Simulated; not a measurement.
# Sc_Zr (−1) in a 96-atom cell of ZrO2 (P2_1/c), part 2 of 2

Aim: the structure, spin and electronic states of Sc_Zr in ZrO2 (P2_1/c) with charge −1. The model is a cell of 96 host atoms with 1 Zr taken out and 1 Sc put in.

Plane-wave PAW DFT, r2SCAN; relaxation and single points of a defect supercell at fixed charge in a uniform background.

So far: The structure; Relaxing the atoms, r2SCAN.

### 3. Single point

Level of this step: plane-wave PAW DFT, r2SCAN; single point of a charged defect supercell on the structure relaxed with r2SCAN; PAW set soft_1.

The relaxed structure is kept and the sampling changed to a 2×2×2 shifted mesh. This run also reports how far each state near the gap is spread.

The sampling is now a 2×2×2 shifted mesh.

qm1.point/input.yaml reads:

```yaml
crystal:
  checkpoint: "../qm1.relax.run"
  host: checkpoint
total_charge: -1
basis:
  ecutwfc: 500
  xc_grid: 2
hamiltonian:
  xc: r2scan
  pseudopotentials: { kind: paw, paw: { folder: soft_1 } }
kpoints:
  mp_grid: { grid: [2, 2, 2], shift: [0.5, 0.5, 0.5] }
scf:
  occupations: { method: fermi_dirac, width: 0.01 }
  max_iter: 60
output:
  forces: true
  eigenvalues: true
  charged_corrections:
    epsilon: [[5.41, 0.0, 0.17], [0.0, 5.46, 0.0], [0.17, 0.0, 5.06]]
    static_epsilon: [[24.57, 0.0, 1.56], [0.0, 22.75, 0.0], [1.56, 0.0, 17.9]]
    defect_position: [0.638072, 0.521056, 0.60488]
  eigenstates: { localisation: true }
  populations: true
  band_densities: [{ bands: [v1, v1] }, { bands: [c1, c1] }]
  write_density: true
  write_potential: true
  volumetric_format: npy
  elf: true
checkpoint:
  read: "../qm1.relax.run"
  write: "../qm1.point.run"
  compress: false
  write_wavefunctions: false
  write_every: 100000
```

The run is started by

```
$ dft run input.yaml --threads 8 --pin off --max-ram 15073MiB --backend cpu --events-out ev --progress --plain --runs-dir out
```

Numbers of over 12 decimals in the logs are rounded to 6 here.

Log:

```text
[...]
crystal.checkpoint: the structure is that of <dir>, a `relax` run, at its step 7: its result, under r2scan at a charge of -1 e; 96 atoms read, 0 with a starting moment; crystal.structure_sha256 for this input is
[...]
Crystal: 96 atoms, lattice volume = 1132.759 Å³
Basis set: ecut = 500 eV, 28759 PW (Γ), exchange–correlation on 160×160×160 points (8 copies of the dense FFT grid, shifted against one another)
Bands: 480, of which v1, the nominal top of the filled ones, is band 384 counted from 1 (383 counted from 0)
Symmetry: 1 space group operations
[...]
k-points: 4 of 8 (time reversal used)
[...]
Stability of the state it starts from, as read at its close in the unpolarized treatment: not read negative (Ritz values of 1 − χ₀K, real part plus size of imaginary part, from 0.95 to 1.4, by its mixing steps under no symmetry)
[...]
SCF iter   4: F=-168757.078702 eV  HF=-168757.078702 eV  |F-HF|=8.73e-9  |Δ(HF+E_count)|=   2.53e-9  Δρ=1.70e-6  dr2=1.83e-8  dr2_τ=1.97e-9  ethr=1.30e-11  ⟨swp⟩=10.5  Hψ=12085  notcnv=0
SCF 1 converged in 4 iterations: F = -168757.078702 eV  dr2 = 1.83e-8
[...]
SCF converged after 4 iterations
Free energy (F): -168757.078702 eV
[...]
Internal energy: -168757.078702 eV  (E = F + TS)
E sigma→0 (E₀):  -168757.078702 eV
Fermi energy:    12.030203 eV
[...]
--- Forces (eV/Å), atoms counted from 1 ---
  atom   1  Zr     0.00177079    -0.00031828    -0.00107591
  atom   2  Zr    -0.00223858     0.00024056     0.00515286
  [... 21 atoms left out ...]
  atom  24  O      0.00368304    -0.00178633    -0.00153462
  [... 33 atoms left out ...]
  atom  58  O      0.00037803     0.00245215    -0.00375503
  [... 9 atoms left out ...]
  atom  68  O     -0.00195243    -0.00002725     0.00617074
  [... 8 atoms left out ...]
  atom  77  O     -0.00347626     0.00377556     0.00167291
  [... 9 atoms left out ...]
  atom  87  Zr     0.00443175    -0.00131094    -0.00297394
  atom  88  Sc     0.00337241    -0.00514202     0.00426899
  [... 1 atom left out ...]
  atom  90  O      0.00586812     0.00084392     0.00219343
  atom  91  O      0.00128681    -0.00507993     0.00503613
  [... 1 atom left out ...]
  atom  93  O     -0.00147729    -0.00102398    -0.00610592
  [... 3 atoms left out ...]
  max |Σ_I F_I| component: 1.43e-3 eV/Å
[...]
F Makov-Payne    = n/a  (the rows are of the electrons' constant alone; dft place-levels tells what screens the charge)
[...]
--- Band table (eV) ---
[...]
[... further k-points left out ...]
--- Löwdin populations: 96 sites ---
  site symbol       q [e]
     0     Zr     10.4586
     1     Zr     10.4583
  [... 21 atoms left out ...]
    23      O      6.6979
  [... 33 atoms left out ...]
    57      O      6.7478
  [... 9 atoms left out ...]
    67      O      6.7561
  [... 8 atoms left out ...]
    76      O      6.6959
  [... 9 atoms left out ...]
    86     Zr     10.4595
    87     Sc      9.7676
  [... 1 atom left out ...]
    89      O      6.7059
    90      O      6.7568
  [... 1 atom left out ...]
    92      O      6.7527
  [... 3 atoms left out ...]
  spilling = 0.004171 (of n_electrons = 768.000000)
--- Band densities, each state counted as filled ---
  window                                       electrons  max residual (eV)  cut levels
  bands: [v1, v1]                               2.000000             3.1e-9           0
  bands: [c1, c1]                               2.000000             1.0e-4           0
```

The job ended after 2.1 min (8 threads of Arm Neoverse V2, shared host; peak memory 11 GiB).

The column dr2 measures how far the density is from self-consistency, as an energy; F and HF (Harris–Foulkes) agree once it is small.

Under r2SCAN at a 2×2×2 shifted mesh the largest force component on this structure is 0.01 eV/Å.

From eigenstates.tsv, first k-point; energies on the run's zero. The participation number counts the atoms that a state is spread over, of 96; bands count from 0.

```csv
spin,band,energy (eV),occupation,participation,largest share on,share
both,378,9.512,2.00,45.8,O90,0.05
both,379,9.534,2.00,44.1,O90,0.07
both,380,9.618,2.00,57.9,O24,0.04
both,381,9.652,2.00,40.9,O90,0.05
both,382,9.816,2.00,24.3,O96,0.06
both,383,9.861,2.00,23.1,O90,0.09
both,384,14.213,0.00,61.1,Zr4,0.03
both,385,14.318,0.00,64.6,Zr73,0.03
both,386,14.417,0.00,62.7,Zr4,0.03
both,387,14.513,0.00,53.1,Zr40,0.04
both,388,14.545,0.00,43.2,Zr74,0.05
```

Under r2SCAN at the first k-point of a 2×2×2 shifted mesh, the highest filled state is spread over 23 of 96 atoms, and the lowest empty one, 4.35 eV above it, is spread over 61 of 96 atoms.

Valence electrons by atom (Löwdin), nearest atoms first, with the excess over far atoms of the same element, which can also hold differences between inequivalent host sites (the log counts sites from 0):

```csv
atom,distance from the centre (Å),electrons,excess
Sc88,0.03,9.768,-
O90,2.06,6.706,-0.029
O24,2.09,6.698,-0.037
O68,2.18,6.756,0.022
O77,2.18,6.696,-0.039
O91,2.20,6.757,0.022
O58,2.29,6.748,0.013
O93,2.30,6.753,0.018
```

Smooth density of the highest filled band in the ab plane at fractional z = 0.605, through the centre, with atoms of Zr and O and Sc within 0.45 Å of it.

Ten steps, logarithmic in the rise over the least value, from '_' (0.00 Å⁻³) to '@' (0.19 Å⁻³), each cell a mean:
```
..__________________..==**##**::____________________..::::
..__________________..==##@@**::..__________________..====
..____________________..--++**==::..__________________..::
________________________..--==--..________________________
__________________________________________________________
__________________________..::----::..____________________
__..______________________..==++++==::____________________
......____________________..--****==::____________________
__________________________....----::..____________________
____________________________..____________________________
__________________________________________________________
____________________..::--==--..__________________________
..__________________::==##%%**--____________________..::::
..__________________::++%%@@##::..__________________..====
..__________________..::==++**==::____________________..::
________________________..--==--..________________________
________________________........__________________________
____________________________........______________________
__..______________________..--====--..____________________
......______________________--++++--::____________________
____________________________..::::::..____________________
__________________________________________________________
__________________________________________________________
______________________::------..__________________________
```
Columns run along a (10.3 Å), rows up along b (10.5 Å). Atoms in or near the plane, at fractional coordinates: Zr at (0.36, 0.27), Zr at (0.14, 0.02), O at (0.46, 0.42), Zr at (0.37, 0.77), Zr at (0.14, 0.52), O at (0.47, 0.92), Zr at (0.86, 0.27), Zr at (0.64, 0.02), O at (0.97, 0.42), Zr at (0.86, 0.77), Sc at (0.64, 0.52), O at (0.97, 0.92).

Smooth density of the lowest empty band in the ab plane at fractional z = 0.605, through the centre, with atoms of Zr and O and Sc within 0.45 Å of it.

Ten steps, logarithmic in the rise over the least value, from '_' (0.00 × 1e-2 Å⁻³) to '@' (1.33 × 1e-2 Å⁻³), each cell a mean:
```
====**@@@@####**++==--::..--======##@@%%####**++==--..::==
--::**%%%%++--==++++++--::====::==##@@##----++++++==----==
::::==****==..::++****++::::--..--++**++::..==**##**==::--
..__::----::..::==####++----::__..------....==##%%##------
--____..::::--==++**######**==..__..::::----==++####%%##++
--..__::--==++**####**%%%%##==..__..::--==**####**%%@@%%**
--....--====++++****##**++==::____::--==++++******##++====
::..--==++++++----++****--______..--========--==**##++::..
__..--**####++::..--====::______..--++++==--..::==++==..__
--==++##@@%%==......::..______....==####==::....::::..__..
++##%%%%%%##**++--::..____..::==**##%%%%++--....________::
++##%%%%##@@@@##++--..____::--==**%%@@@@%%++--::..____..--
====++%%@@####**++==::__::====----**%%##++==------::..::--
--::**%%%%++--==++++==::--++++----++**++::::--======----==
--::==++++--..::++****==..::--::::--==--....--++****==::--
..__::----::..::==####++::::..__..::::::....--**%%##====--
--____..::----++****######**==..__..::----==++**####%%##++
--..__::--==++##%%##**%%%%**==::__..--==++**%%%%**##%%##**
--....--==++++******##**==----::__::==++++********##++====
::..::++****++==--++****--__......==++****++----**##++::..
__..==##%%##++::..--====::______..++##%%**==..::====--..__
--==++%%@@%%==......::..____::--==**@@@@**--....::::..__..
++%%%%%%%%##**++--::..____..==**%%%%%%%%##**==--::..____--
**%%@@%%%%@@@@##++==::..__::==##%%%%%%%%@@@@**==--..__..--
```
Columns run along a (10.3 Å), rows up along b (10.5 Å). Atoms in or near the plane, at fractional coordinates: Zr at (0.36, 0.27), Zr at (0.14, 0.02), O at (0.46, 0.42), Zr at (0.37, 0.77), Zr at (0.14, 0.52), O at (0.47, 0.92), Zr at (0.86, 0.27), Zr at (0.64, 0.02), O at (0.97, 0.42), Zr at (0.86, 0.77), Sc at (0.64, 0.52), O at (0.97, 0.92).

ELF in the ab plane at fractional z = 0.605, through the centre, with atoms of Zr and O and Sc within 0.45 Å of it. It is the smooth field of the valence electrons, not physical close to the nuclei.

Values, 13 rows by 16 columns, each cell a mean:
```
0.64 0.43 0.59 0.32 0.05 0.10 0.65 0.75 0.65 0.42 0.59 0.32 0.05 0.10 0.64 0.76
0.73 0.20 0.04 0.09 0.11 0.15 0.46 0.72 0.72 0.19 0.04 0.10 0.12 0.15 0.47 0.73
0.17 0.05 0.02 0.05 0.29 0.73 0.65 0.23 0.17 0.05 0.03 0.05 0.33 0.73 0.63 0.23
0.62 0.47 0.09 0.05 0.22 0.61 0.58 0.30 0.63 0.48 0.08 0.04 0.27 0.63 0.57 0.29
0.73 0.47 0.15 0.13 0.36 0.27 0.08 0.47 0.74 0.48 0.10 0.12 0.33 0.26 0.08 0.48
0.20 0.54 0.64 0.46 0.20 0.20 0.04 0.12 0.18 0.42 0.51 0.34 0.20 0.20 0.04 0.12
0.41 0.61 0.58 0.58 0.04 0.07 0.42 0.64 0.39 0.50 0.45 0.42 0.03 0.06 0.41 0.64
0.76 0.26 0.23 0.12 0.09 0.11 0.65 0.73 0.77 0.23 0.16 0.09 0.09 0.10 0.63 0.73
0.47 0.10 0.04 0.09 0.18 0.49 0.46 0.51 0.46 0.10 0.03 0.08 0.19 0.50 0.45 0.50
0.28 0.19 0.03 0.03 0.35 0.75 0.73 0.20 0.28 0.20 0.04 0.03 0.37 0.75 0.73 0.19
0.77 0.59 0.11 0.11 0.23 0.32 0.23 0.45 0.77 0.60 0.11 0.10 0.23 0.32 0.22 0.46
0.48 0.38 0.44 0.22 0.34 0.32 0.06 0.30 0.47 0.38 0.45 0.23 0.35 0.33 0.06 0.31
0.18 0.66 0.49 0.63 0.08 0.08 0.14 0.29 0.18 0.66 0.48 0.64 0.09 0.08 0.13 0.27
```
Columns run along a (10.3 Å), rows up along b (10.5 Å). Atoms in or near the plane, at fractional coordinates: Zr at (0.36, 0.27), Zr at (0.14, 0.02), O at (0.46, 0.42), Zr at (0.37, 0.77), Zr at (0.14, 0.52), O at (0.47, 0.92), Zr at (0.86, 0.27), Zr at (0.64, 0.02), O at (0.97, 0.42), Zr at (0.86, 0.77), Sc at (0.64, 0.52), O at (0.97, 0.92).

From the caveats of place-levels on the r2SCAN run of this state at a 2×2×2 shifted mesh, each cut to its opening words:

- charge −1: it parts from the run at its places by a charge that spreads by about 4.2 Å along one vector (1.8 Å or more is wide), by its potential at epsilon [[5.41, 0, [...]

### 4. Summary of results

```yaml
charge: −1
total_moment: none, the run has no spin polarisation
energy_gained_in_the_first_finished_relaxation_of_this_state_as_set_up: 2.24 eV, from the randomly displaced start
largest_displacement_from_the_ideal_sites: 0.04 Å
neighbours_of_sc88: O 2.07, O 2.07, O 2.16, O 2.19, O 2.21, O 2.28, O 2.32 Å
move_of_sc88_off_its_site: 0.03 Å
highest_filled_state_at_the_first_k_point: spread over 23 of 96 atoms
lowest_empty_state_at_the_first_k_point: 4.35 eV above it, spread over 61 of 96 atoms
```

In words: At charge −1 the cell relaxes by 2.24 eV from its start (a figure that depends in part on that start) in its first finished relaxation; after the last one (r2SCAN) atoms stand up to 0.04 Å from the ideal sites; at the first k-point the highest filled state is spread over 23 of 96 atoms and the lowest empty one lies 4.35 eV above it. place-levels (r2SCAN) holds charge −1 at 0 μB, and puts (0/−1) at 0.05 eV above the valence top, with a gap of 4.16 eV. The energy fell by 2.242 eV from the randomly displaced start; against the sites as typed, O93 ends farthest off, by 0.04 Å, once the mean shift is taken out. Against a neutral run at the same places, place-levels reads the difference in charge as wide (4.23 Å where it is widest against the cell, wide from 1.81 Å); the carrier so read can be that of either run. Limits: r2SCAN makes the gap too small and tends to spread out bound carriers.

[Logs are printed without paths, hosts, clocks, repeated set-up lines and the standing remarks that a program may print on its own settings, such as how far it seeks lower states.]

[Hosts, paths, dates, database ids (printed as entryN), source tags and the programs' standing remarks are cut or masked in the printed files.]

[A defect's name tells the site on which it was built; relaxed atoms can leave that site.]

[For some hosts the program warned that the k-mesh of the response run may be too coarse for force constants and the static dielectric constant; such warnings are not shown here.]
